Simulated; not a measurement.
## GdY3: which magnetic order is lowest: cost of one run

LDA with U = 4.8 eV on Gd f; plane-wave spin-polarised DFT, collinear, default PAW files, self-consistent single point. The cell holds 8 atoms.

This order needs a doubled cell of 8 atoms.

Contents of input.yaml:

```yaml
crystal:
  lattice:
    - [5.1009081133, 0.0, 0.0]
    - [0.0, 5.1009081133, 0.0]
    - [0.0, 0.0, 10.2018162266]
  atoms:
    - { symbol: "Y", position: [0.5, 0.0, 0.25] }
    - { symbol: "Y", position: [0.5, 0.0, 0.75] }
    - { symbol: "Y", position: [0.0, 0.5, 0.25] }
    - { symbol: "Y", position: [0.0, 0.5, 0.75] }
    - { symbol: "Y", position: [0.5, 0.5, 0.0] }
    - { symbol: "Y", position: [0.5, 0.5, 0.5] }
    - { symbol: Gd, position: [0.0, 0.0, 0.0], spin: 7.0 }
    - { symbol: Gd, position: [0.0, 0.0, 0.5], spin: -7.0 }
magnetization:
  spin_polarized: true
kpoints:
  mp_grid: { grid: [10, 10, 5] }
hamiltonian:
  xc: lda
  hubbard: { sites: [{ species: Gd, l: f, u_eff: 4.8 }] }
scf:
  occupations: { method: fermi_dirac, width: 0.05 }
checkpoint:
  write: ground.run
  compress: false
  write_wavefunctions: false
  write_every: 100000
```

Command:

```sh
dft run input.yaml --threads 2 --pin off --max-ram 5120MiB --backend cpu --events-out ev --progress --plain --runs-dir out
```

The cutoff in use is 420 eV. For reference, a run of the same kind (4 atoms, 56 k-points, 35 bands, 2,553 plane waves and two spins; 10 SCF cycles) took 21 s and 0.79 GiB on the same hardware.

Q: Estimate wall time and peak memory on 2 threads of Arm Neoverse V2, shared host.

A cutoff of 420 eV is a sphere of radius 10.5 Å⁻¹, so a cell of 265 Å³ holds about V·G³/6π² = 5,188 plane waves. Symmetry cuts the 10×10×5 mesh from 500 to 63 points. The run has 63 k-points, 70 bands, 5,147 plane waves and two spins. Taking the work of a cycle as k-points × spins × bands × plane waves, that is 4.5 times the reference, or 96 s at the reference's 10 cycles. The run needed 9 SCF cycles, which makes it about 87 s. One copy of the wavefunctions takes 0.68 GiB at 16 bytes a coefficient, against 0.15 GiB in the reference; grids, projectors and work arrays come on top. Measured: about 51 s, with a peak of 2 GiB. The run was quicker than this simple count says.

[Logs and program files are shortened in this print: banners, set-up blocks, solver, clock and traceback lines can be left out without a mark of their own.]

[Logs are printed without paths, hosts, clocks, repeated set-up lines and the standing remarks that a program may print on its own settings, such as how far it seeks lower states.]

[Hosts, paths, dates, database ids (printed as entryN), source tags and the programs' standing remarks are cut or masked in the printed files.]

[Where a cell is said to come from a database of computed structures, the database is the Materials Project.]
